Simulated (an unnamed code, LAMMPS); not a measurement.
# A frame of liquid Mg44Si45Fe11 (at. %) from 1650 K, run at 300 K (62 atoms) in motion

How do the atoms of a frame of liquid Mg44Si45Fe11 (at. %) from 1650 K, run at 300 K (62 atoms) move, and what local order do they keep?

Calculated with the unnamed code; Kohn-Sham DFT, PBE, PAW (set soft_2), plane waves.

This is a report of a sequence of runs, with most program output left out.

## Step 1: The structure

The cell holds 62 atoms: 27 Mg, 28 Si and 7 Fe. Cell: a = 12.196 Å, b = 12.196 Å, c = 12.196 Å, α = 90.0°, β = 90.0°, γ = 90.0°. 62 atoms (27 Mg, 28 Si, 7 Fe) placed at random at 2.32 g/cm³, melted at 2000 K for 10 ps at fixed volume with the MEAM Al-Si-Mg-Cu-Fe potential (Jelinek et al., Phys. Rev. B 85, 245102 (2012)). Snapshot at the end of a hold of 10 ps at 1650 K and zero pressure.

Before any run, some limits are plain. The starting topology of bonds comes from the classical model, and needn't be the one that DFT or experiment would give. The cell was made at 1650 K but the dynamics is set to 300 K: the trajectory isn't one at 1650 K. Sampling is at Γ alone, for a cell whose shortest periodic width is 12 Å.

## Step 2: The classical run that made the cell

A classical potential makes the cell, at a small fraction of what the same run would cost in DFT.

This step: classical MD, MEAM Al-Si-Mg-Cu-Fe potential (Jelinek et al., Phys. Rev. B 85, 245102 (2012)) (LAMMPS 22 Jul 2025 - Update 4).

Contents of in.lmp:

```
# melt-quench of Mg27Si28Fe7
units metal
atom_style atomic
boundary p p p
region box block 0 10.9515 0 10.9515 0 10.9515
create_box 3 box
mass 1 24.3050   # Mg
mass 2 28.0850   # Si
mass 3 55.8450   # Fe
create_atoms 1 random 27 83463 NULL overlap 1.99 maxtry 2000
create_atoms 2 random 28 83470 NULL overlap 1.99 maxtry 2000
create_atoms 3 random 7 83477 NULL overlap 1.99 maxtry 2000
pair_style meam
pair_coeff * * library.meam AlS SiS MgS CuS FeS AlSiMgCuFe.meam MgS SiS FeS
neigh_modify delay 0 every 1 check yes
thermo_style custom step time temp pe press density
thermo_modify norm yes
timestep 0.002
thermo 100
min_style cg
minimize 1e-4 1e-4 200 2000
reset_timestep 0
velocity all create 2000 83464 mom yes dist gaussian
fix lim all nve/limit 0.05
fix lan all langevin 2000 2000 0.2 83465 zero yes
thermo 500
run 1000 post no
unfix lim
unfix lan
thermo 833
fix md all nvt temp 2000 2000 0.2
run 5000 post no
unfix md
thermo 833
fix md all npt temp 2000 1650 0.2 iso 0 0 2
run 2500 post no
unfix md
compute msd all msd com yes
thermo 1250
fix md all npt temp 1650 1650 0.2 iso 0 0 2
run 5000 post no
print "== T1650: mean square displacement over the hold $(c_msd[4]:%.2f) A^2"
unfix md
uncompute msd
write_dump all custom T1650.dump id type xs ys zs modify sort id
```

Launch:

```console
lmp -in in.lmp -log none -nocite
```

## Step 3: Single point at the start

The forces at the start show how far the geometry lies from a minimum of this functional.

Contents of input.yaml:

```yaml
crystal:
  lattice:
    - [12.19631, 0.0, 0.0]
    - [0.0, 12.19631, 0.0]
    - [0.0, 0.0, 12.19631]
  atoms:
    - { symbol: Mg, position: [0.75239, 0.14237, 0.96349] }
    - { symbol: Mg, position: [0.95056, 0.98036, 0.26666] }
    - { symbol: Mg, position: [0.75668, 0.36114, 0.14943] }
    - { symbol: Mg, position: [0.18439, 0.03587, 0.22016] }
    - { symbol: Mg, position: [0.39181, 0.26564, 0.44549] }
    - { symbol: Mg, position: [0.945, 0.72379, 0.55994] }
    - { symbol: Mg, position: [0.15298, 0.39407, 0.67658] }
    - { symbol: Mg, position: [0.14824, 0.7623, 0.7818] }
[... 50 atom lines left out ...]
    - { symbol: Fe, position: [0.34164, 0.56499, 0.21909], spin: 2.2 }
    - { symbol: Fe, position: [0.42771, 0.58467, 0.41059], spin: 2.2 }
    - { symbol: Fe, position: [0.24406, 0.62805, 0.51442], spin: 2.2 }
    - { symbol: Fe, position: [0.50862, 0.78179, 0.38823], spin: 2.2 }
magnetization:
  spin_polarized: true
kpoints:
  mp_grid: { grid: [1, 1, 1] }
hamiltonian:
  xc: pbe
scf:
  occupations: { method: fermi_dirac, width: 0.025 }
  lower_state_search: "off"
output:
  forces: true
```

Launch:

```console
dft run input.yaml --threads 8 --pin off --max-ram 15872MiB --backend cpu --events-out ev --progress --plain --runs-dir out
```

The job ended after 86 s (8 threads of Arm Neoverse V1, shared host; peak memory 3.3 GiB).

Read from the output:

```yaml
free_energy: -101073.4513 eV
free_energy_per_atom: -1630.2170 eV/atom
scf_cycles: 65
r_m_s_force_component: 0.5547 eV/Å
longest_force: 2.42 eV/Å
fermi_energy: 3.591 eV
total_moment: 12.43 μB
absolute_moment: 17.96 μB
```

The r.m.s. force component of 0.55 eV/Å sets the starting point.

Length of the force by element:

| element | coordination | atoms | mean length of the force (eV/Å) | spread | least | most |
| --- | --- | --- | --- | --- | --- | --- |
| Fe | all | 7 | 0.850 | 0.625 | 0.147 | 1.77 |
| Mg | all | 27 | 0.690 | 0.472 | 0.171 | 2.20 |
| Si | all | 28 | 0.957 | 0.422 | 0.202 | 2.42 |

## Step 4: Dynamics started at 300 K

A Nosé–Hoover thermostat steers the temperature while disturbing the dynamics little. The time step is 2.0 fs.

Changes to input.yaml since step 3:

```diff
@@ -18 +18,8 @@
   forces: true
+md:
+  timestep: 2.0
+  n_steps: 60
+  ensemble: nvt_nose_hoover
+  temperature: 300
+  initial_velocities: maxwell_boltzmann
+  seed: 4860
```

The job ended after 39 min (8 threads; peak memory 3.3 GiB).

The program notes that it switched symmetry off.

Rows from the run:

| time (fs) | T (K) | potential (meV/atom) | conserved (meV/atom) |
| --- | --- | --- | --- |
| 0.0 | 300 | 0.0 | 0.00 |
| 8.0 | 378 | -10.0 | -0.02 |
| 16.0 | 522 | -28.6 | -0.05 |
| 24.0 | 680 | -49.7 | -0.06 |
| 32.0 | 811 | -69.2 | -0.07 |
| 40.0 | 886 | -84.2 | -0.09 |
| 48.0 | 889 | -92.1 | -0.10 |
| 56.0 | 841 | -93.5 | -0.08 |
| 64.0 | 805 | -95.2 | -0.06 |
| 72.0 | 818 | -102.6 | -0.10 |
| 80.0 | 829 | -109.8 | -0.11 |
| 88.0 | 821 | -115.2 | -0.09 |
| 96.0 | 833 | -123.7 | -0.09 |
| 104.0 | 863 | -135.5 | -0.12 |
| 112.0 | 870 | -144.9 | -0.14 |
| 120.0 | 826 | -148.0 | -0.13 |

Mean square displacement from the first frame to the last: Mg 0.73 Å², Si 0.43 Å², Fe 0.17 Å².

The mean square displacement by time lag:

| time lag (fs) | Fe (Å²) | Mg (Å²) | Si (Å²) |
| --- | --- | --- | --- |
| 2.0 | 1.3e-4 | 3.2e-4 | 2.6e-4 |
| 4.0 | 5.2e-4 | 0.00127 | 0.00105 |
| 6.0 | 0.00117 | 0.00287 | 0.00237 |
| 8.0 | 0.00209 | 0.00511 | 0.00421 |
| 10.0 | 0.00326 | 0.00800 | 0.00657 |
| 14.0 | 0.00637 | 0.0157 | 0.0128 |
| 16.0 | 0.00830 | 0.0206 | 0.0167 |
| 18.0 | 0.0105 | 0.0260 | 0.0210 |
| 20.0 | 0.0129 | 0.0321 | 0.0258 |
| 22.0 | 0.0155 | 0.0388 | 0.0311 |
| 26.0 | 0.0213 | 0.0541 | 0.0427 |
| 28.0 | 0.0245 | 0.0626 | 0.0491 |
| 30.0 | 0.0278 | 0.0716 | 0.0558 |
| 32.0 | 0.0313 | 0.0812 | 0.0629 |
| 34.0 | 0.0349 | 0.0914 | 0.0702 |
| 38.0 | 0.0425 | 0.113 | 0.0856 |
| 40.0 | 0.0464 | 0.125 | 0.0936 |
| 42.0 | 0.0504 | 0.137 | 0.102 |
| 44.0 | 0.0544 | 0.149 | 0.110 |
| 46.0 | 0.0585 | 0.162 | 0.119 |
| 50.0 | 0.0667 | 0.189 | 0.136 |
| 52.0 | 0.0708 | 0.203 | 0.144 |
| 54.0 | 0.0749 | 0.218 | 0.153 |
| 56.0 | 0.0790 | 0.232 | 0.162 |
| 60.0 | 0.0870 | 0.262 | 0.179 |

Over the second half of 120 fs the temperature averages 834 K, rising from about 811 to 857 K (means over the first and last quarter of that half). The conserved energy stays within 0.14 meV/atom, peak to peak. From first frame to last Mg has the largest mean square displacement, 0.73 Å² at the end; the farthest move is 1.46 Å. The mean temperature of 834 K lies well off the 300 K of the input, so the thermostat hasn't yet brought the run to equilibrium. The run spans 0.12 ps, too short for its means to be equilibrium values.

## Step 5: Distances and neighbours late in the run

The g(r) is a mean over the second half.

Density 1.68 g/cm³, 29.26 Å³ an atom.

Mean of 17 frames. Pair distribution functions g(r), in bins of 0.2 Å:

| r (Å) | total | Si-Si | Si-Mg | Si-Fe | Mg-Mg | Mg-Fe | Fe-Fe |
| --- | --- | --- | --- | --- | --- | --- | --- |
| 2.10 | 0.05 | 0.14 | 0.00 | 0.18 | 0.00 | 0.00 | 0.00 |
| 2.30 | 1.46 | 2.46 | 0.03 | 7.65 | 0.00 | 0.00 | 13.25 |
| 2.50 | 1.90 | 3.59 | 0.61 | 7.18 | 0.00 | 0.00 | 15.51 |
| 2.70 | 1.89 | 1.52 | 2.83 | 3.15 | 0.08 | 0.50 | 6.11 |
| 2.90 | 1.60 | 0.55 | 2.92 | 0.78 | 0.13 | 1.16 | 9.79 |
| 3.10 | 1.45 | 0.63 | 1.98 | 1.09 | 1.37 | 1.10 | 4.77 |
| 3.30 | 1.25 | 0.61 | 1.57 | 0.76 | 1.92 | 0.35 | 1.92 |
| 3.50 | 0.84 | 0.78 | 0.65 | 0.35 | 1.71 | 0.44 | 1.84 |
| 3.70 | 0.82 | 0.63 | 0.46 | 1.01 | 1.46 | 1.06 | 2.32 |
| 3.90 | 1.03 | 0.72 | 0.91 | 1.27 | 1.52 | 0.94 | 0.92 |
| 4.10 | 1.04 | 1.41 | 0.72 | 1.46 | 0.99 | 0.76 | 4.90 |
| 4.30 | 1.06 | 1.44 | 0.76 | 1.57 | 1.15 | 0.74 | 0.94 |
| 4.50 | 1.00 | 1.10 | 0.88 | 1.82 | 0.85 | 0.79 | 0.27 |
| 4.70 | 1.06 | 1.18 | 0.98 | 2.08 | 0.96 | 0.40 | 0.00 |
| 4.90 | 1.11 | 1.05 | 1.20 | 1.23 | 1.10 | 0.75 | 1.23 |
| 5.10 | 1.00 | 1.03 | 0.93 | 0.70 | 1.02 | 1.57 | 0.26 |
| 5.30 | 0.98 | 0.97 | 0.85 | 1.16 | 1.07 | 1.19 | 0.61 |
| 5.50 | 0.96 | 0.95 | 1.04 | 0.39 | 1.05 | 1.05 | 0.86 |
| 5.70 | 0.94 | 1.00 | 1.00 | 0.63 | 0.99 | 0.94 | 0.27 |
| 5.90 | 0.94 | 0.93 | 0.88 | 0.92 | 0.95 | 1.32 | 0.00 |

## Step 6: Single point at the last frame

The last frame is solved again with fuller output, to read the electronic structure of a thermally displaced geometry.

Contents of input.yaml:

```yaml
crystal:
  lattice:
    - [12.19631, 0.0, 0.0]
    - [0.0, 12.19631, 0.0]
    - [0.0, 0.0, 12.19631]
  atoms:
    - { symbol: Mg, position: [0.7685, 0.17692, 0.01574] }
    - { symbol: Mg, position: [0.97468, 0.93908, 0.2235] }
    - { symbol: Mg, position: [0.80294, 0.38052, 0.15029] }
    - { symbol: Mg, position: [0.22204, 0.99566, 0.24011] }
    - { symbol: Mg, position: [0.35746, 0.28402, 0.42433] }
    - { symbol: Mg, position: [0.96792, 0.81314, 0.61207] }
    - { symbol: Mg, position: [0.13099, 0.35368, 0.61509] }
    - { symbol: Mg, position: [0.16306, 0.69032, 0.69661] }
[... 50 atom lines left out ...]
    - { symbol: Fe, position: [0.32481, 0.57818, 0.22291], spin: 2.2 }
    - { symbol: Fe, position: [0.43007, 0.56932, 0.39938], spin: 2.2 }
    - { symbol: Fe, position: [0.22037, 0.58914, 0.50164], spin: 2.2 }
    - { symbol: Fe, position: [0.53605, 0.75579, 0.42671], spin: 2.2 }
magnetization:
  spin_polarized: true
kpoints:
  mp_grid: { grid: [1, 1, 1] }
hamiltonian:
  xc: pbe
scf:
  occupations: { method: fermi_dirac, width: 0.025 }
  lower_state_search: "off"
output:
  forces: true
  stress: true
  populations: true
  dos:
    method: { smearing: { sigma: 0.15 } }
    de: 0.1
    projected: { site_lists: { Fe: [Fe], Mg: [Mg], Si: [Si] } }
  eigenvalues: true
  write_density: true
  write_potential: true
  volumetric_format: npy
```

It took 97 s on 8 threads; peak memory 3.4 GiB.

The program notes that the exchange-correlation potential is rough where the density is thin.

Read from the output:

- free energy: -101082.6253 eV
- free energy per atom: -1630.3649 eV/atom
- SCF cycles: 66
- pressure: -4.121 GPa
- r.m.s. force component: 0.3997 eV/Å
- longest force: 1.421 eV/Å
- Fermi energy: 3.717 eV
- levels partly filled by over 2 per cent: 7
- total moment: 14.41 μB
- absolute moment: 18.07 μB
- spilling of the projection: 0.01673

Length of the force by element:

| element | coordination | atoms | mean length of the force (eV/Å) | spread | least | most |
| --- | --- | --- | --- | --- | --- | --- |
| Fe | all | 7 | 0.803 | 0.271 | 0.312 | 1.29 |
| Mg | all | 27 | 0.437 | 0.233 | 0.111 | 1.10 |
| Si | all | 28 | 0.758 | 0.267 | 0.307 | 1.42 |

Magnetic moments by element:

| element | coordination | atoms | mean moment (μB) | spread | least | most |
| --- | --- | --- | --- | --- | --- | --- |
| Fe | all | 7 | 1.97 | 0.137 | 1.76 | 2.19 |
| Mg | all | 27 | 4.0e-4 | 0.0087 | -0.0174 | 0.0163 |
| Si | all | 28 | -0.0076 | 0.021 | -0.0485 | 0.0335 |

Density of states as counts of states in windows of 1 eV (from the Fermi level), total and the larger projections:

| from (eV) | to (eV) | total up | total down | Si p | Fe d | Si s | Mg s |
| --- | --- | --- | --- | --- | --- | --- | --- |
| -14 | -12 | 0.0 | 0.0 | 0.0 | 0.0 | 0.0 | 0.0 |
| -12 | -11 | 0.5 | 0.5 | 0.2 | 0.0 | 0.7 | 0.1 |
| -11 | -10 | 2.5 | 2.6 | 0.9 | 0.0 | 3.3 | 0.2 |
| -10 | -9 | 3.9 | 3.9 | 1.3 | 0.1 | 5.5 | 0.5 |
| -9 | -8 | 4.8 | 4.7 | 2.0 | 0.2 | 6.2 | 0.6 |
| -8 | -7 | 7.3 | 7.0 | 3.0 | 0.4 | 9.3 | 1.2 |
| -7 | -6 | 4.7 | 4.7 | 2.6 | 0.5 | 5.4 | 0.6 |
| -6 | -5 | 4.3 | 4.6 | 2.7 | 0.5 | 4.7 | 0.7 |
| -5 | -4 | 8.4 | 6.7 | 8.4 | 1.9 | 1.3 | 2.5 |
| -4 | -3 | 18.3 | 13.5 | 17.0 | 6.4 | 2.1 | 5.3 |
| -3 | -2 | 22.8 | 16.2 | 17.6 | 12.8 | 1.8 | 5.2 |
| -2 | -1 | 24.9 | 20.5 | 18.5 | 17.0 | 1.8 | 5.2 |
| -1 | 0 | 15.5 | 18.7 | 14.9 | 9.2 | 1.7 | 4.5 |
| 0 | 1 | 15.3 | 23.4 | 12.5 | 10.6 | 2.2 | 6.1 |
| 1 | 2 | 17.2 | 20.2 | 12.0 | 4.7 | 2.2 | 6.6 |
| 2 | 3 | 18.6 | 19.3 | 10.6 | 2.0 | 1.6 | 4.2 |

The stored curve holds about 221 of the 494 electrons; the rest, give or take the few that broadening carries across the Fermi level, lie in deeper levels below its range.

The levels nearest the highest filled one (over half full), pooled over k-points and spins:

| level less the highest filled one (eV) | occupation |
| --- | --- |
| -0.159 | 1 |
| -0.129 | 0.999 |
| -0.0929 | 0.995 |
| -0.0698 | 0.988 |
| -0.0302 | 0.943 |
| 0 | 0.831 |
| 0.0432 | 0.465 |
| 0.0592 | 0.315 |
| 0.0593 | 0.314 |
| 0.0995 | 0.084 |
| 0.106 | 0.065 |
| 0.196 | 0.002 |

Spin density in the bc plane at fractional x = 0.116, with atoms of Mg and Si and Fe within 0.2 Å of it.

Values in e/Å³, 13 rows by 16 columns, each cell a mean:
```
0.0 0.0 0.0 0.0 0.0 0.0 0.0 0.0 0.0 0.0 0.0 0.0 0.0 0.0 0.0 0.0
0.0 0.0 0.0 0.0 0.0 0.0 0.0 0.0 0.0 0.0 0.0 0.0 0.0 0.0 0.0 0.0
0.0 0.0 0.0 0.0 0.0 0.0 0.0 0.0 0.0 0.0 0.0 0.0 0.0 0.0 0.0 0.0
0.0 0.0 0.0 0.0 0.0 0.0 0.0 0.0 0.0 0.0 0.0 0.0 0.0 0.0 0.0 0.0
0.0 0.0 0.0 0.0 0.0 0.0 0.0 0.0 0.0 0.0 0.0 0.0 0.0 0.0 0.0 0.0
0.0 0.0 0.0 0.0 0.0 0.0 0.0 0.0 0.0 0.0 0.0 0.0 0.0 0.0 0.0 0.0
0.0 0.0 0.0 0.0 0.0 0.0 0.0 0.0 0.0 0.0 0.0 0.0 0.0 0.0 0.0 0.0
0.0 0.0 0.0 0.0 0.0 0.0 0.0 0.0 0.0 0.0 0.0 0.0 0.0 0.0 0.0 0.0
0.0 0.0 0.0 0.0 0.0 0.0 0.0 0.0 0.1 0.7 0.2 0.0 0.0 0.0 0.0 0.0
0.0 0.0 0.0 0.0 0.0 0.0 0.0 0.0 0.1 1.6 0.4 0.1 1.1 0.2 0.0 0.0
0.0 0.0 0.0 0.0 0.0 0.0 0.0 0.0 0.0 0.0 0.0 0.2 1.3 0.2 0.0 0.0
0.0 0.0 0.0 0.0 0.0 0.0 0.0 0.0 0.0 0.0 0.0 0.0 0.0 0.0 0.0 0.0
0.0 0.0 0.0 0.0 0.0 0.0 0.0 0.0 0.0 0.0 0.0 0.0 0.0 0.0 0.0 0.0
```
Columns run along b (12.2 Å), rows up along c (12.2 Å). Atoms in or near the plane, at fractional coordinates: Mg at (0.35, 0.62), Mg at (0.99, 0.62), Si at (0.44, 0.15), Si at (0.75, 0.44), Si at (0.16, 0.48), Fe at (0.59, 0.29), Fe at (0.78, 0.22).

Electrostatic potential energy in the bc plane at fractional x = 0.116, with atoms of Mg and Si and Fe within 0.2 Å of it. With pseudopotentials it is smooth inside the atoms' cores, unlike the true potential.

Values in eV, 13 rows by 16 columns, each cell a mean:
```
  8   8   7   4   1   4   1 -33 -37   0   7   6   6   7   7   7
  7   8   7   6   5   5   6  -1  -2   5   7   7   7   7   7   7
  7   7   7   7   6   6   7   7   7   6   4   3   6   7   7   7
  2   5   7   7   5   2   3   6   7   4  -9 -15   1   6   5   2
-27   2   7   6  -2 -33 -20   3   7   5  -3  -7   3   5   0 -32
-17   1  -4   0   0 -24 -13   4   7   6   5   5   5   6   1 -21
  5  -9 -45 -27   4   5   5   6   6   5   3 -19 -22   2   6   5
  7   1 -15  -6   6   8   7   7   6   5   1 -33 -36   0   7   8
  6   7   7   7   8   8   7   6  -3 -26 -11   0   0   5   7   6
  4   6   6   6   6   7   5   3 -10 -42 -21  -9 -33 -11   5   4
  5   6   5   1   2   3 -24 -34  -3   0   2 -10 -35 -12   6   5
  7   7   5   1   2   3 -19 -28  -2   0  -1   3   3   6   7   7
  7   7   7   5   4   6   3  -8  -9   1   3   5   5   6   7   8
```
Columns run along b (12.2 Å; values clipped at the 3rd and 97th percentile), rows up along c (12.2 Å). Atoms in or near the plane, at fractional coordinates: Mg at (0.35, 0.62), Mg at (0.99, 0.62), Si at (0.44, 0.15), Si at (0.75, 0.44), Si at (0.16, 0.48), Fe at (0.59, 0.29), Fe at (0.78, 0.22).

The cell holds a total moment of 14.4 μB; no search proves this magnetic order the lowest.

Local excerpt of 16 atoms (numbers count through the whole input) about Si44, which bears the longest force; x, y, z are measured from there.

| atom | x | y | z | distance (Å) | moment (μB) | Fx | Fy | Fz (eV/Å) |
| --- | --- | --- | --- | --- | --- | --- | --- | --- |
| Si44 | 0.00 | 0.00 | 0.00 | 0.00 | 0.01 | 1.05 | 0.96 | -0.03 |
| Si33 | -2.28 | -0.19 | -0.29 | 2.31 | 0.02 | -0.69 | -0.04 | -0.12 |
| Si47 | -1.14 | -1.87 | 1.15 | 2.47 | 0.01 | -0.28 | -0.60 | 0.18 |
| Si55 | 0.83 | 1.62 | 1.93 | 2.65 | 0.02 | -0.60 | -0.19 | -0.43 |
| Mg23 | 1.51 | -1.15 | 1.90 | 2.69 | 0.00 | -0.08 | -0.03 | 0.15 |
| Si48 | -0.69 | -2.24 | -1.47 | 2.77 | -0.05 | -0.17 | 0.02 | -0.41 |
| Mg5 | -1.49 | 2.57 | -0.44 | 3.00 | 0.01 | -0.17 | -0.80 | -0.01 |
| Mg20 | 2.94 | -0.41 | -1.02 | 3.14 | 0.01 | -0.11 | -0.04 | 0.06 |
| Mg16 | 1.08 | 2.93 | -2.34 | 3.90 | 0.01 | -0.15 | 0.05 | -0.22 |
| Fe62 | 0.69 | -3.87 | -0.41 | 3.95 | 1.94 | 0.06 | -0.33 | -0.67 |
| Si31 | 0.80 | 4.11 | 0.09 | 4.18 | -0.02 | -0.20 | 0.01 | 0.23 |
| Mg4 | -3.14 | -0.95 | -2.69 | 4.24 | 0.00 | 0.05 | -0.46 | -0.04 |
| Mg27 | 3.39 | 2.47 | 1.31 | 4.40 | 0.01 | -0.10 | -0.33 | 0.54 |
| Mg21 | -1.00 | 1.36 | 4.12 | 4.45 | 0.01 | -0.01 | 0.55 | 0.02 |
| Si54 | -4.33 | 1.08 | 0.27 | 4.47 | 0.00 | 0.82 | 0.08 | 0.42 |
| Si36 | 2.71 | -3.50 | 1.15 | 4.57 | -0.03 | 0.26 | -0.32 | -0.50 |

## Step 7: Results

| Property | Result |
| --- | --- |
| mean temperature, second half | 834.1 K |
| temperature swing, second half | 20.78 K |
| slope of the conserved energy against time, by least squares | -0.8602 meV/atom/ps |
| free energy per atom | -1630.3649 eV/atom |
| pressure | -4.121 GPa |
| r.m.s. force component | 0.3997 eV/Å |
| wall time of the 3 DFT runs | 42 min |

**Reading.** Over the second half of 120 fs the temperature averages 834 K, rising from about 811 to 857 K (means over the first and last quarter of that half). The conserved energy stays within 0.14 meV/atom, peak to peak. The mean temperature of 834 K lies well off the 300 K of the input, so the thermostat hasn't yet brought the run to equilibrium. The run spans 0.12 ps, too short for its means to be equilibrium values. 7 levels are partly filled, by over 2 % (at Γ alone): no clear gap opens at this level. The cell holds a total moment of 14.4 μB; no search proves this magnetic order the lowest.

**Limits.** In the spin-polarised runs the search for a state of lower energy was switched off. The run was spin polarised, started with 7 parallel moments, ending at 14.4 μB in the cell; that starting order needn't be the real material's, and it bears on forces, charges and levels. The moments were started parallel, whereas the real liquid is a paramagnet at this temperature. The pressure of -4.1 GPa is that of one thermal frame at a volume set beforehand, without the kinetic term.

[Logs are printed without paths, hosts, clocks, repeated set-up lines and the standing remarks that a program may print on its own settings, such as how far it seeks lower states.]

[Hosts, paths, dates, database ids (printed as entryN), source tags and the programs' standing remarks are cut or masked in the printed files.]
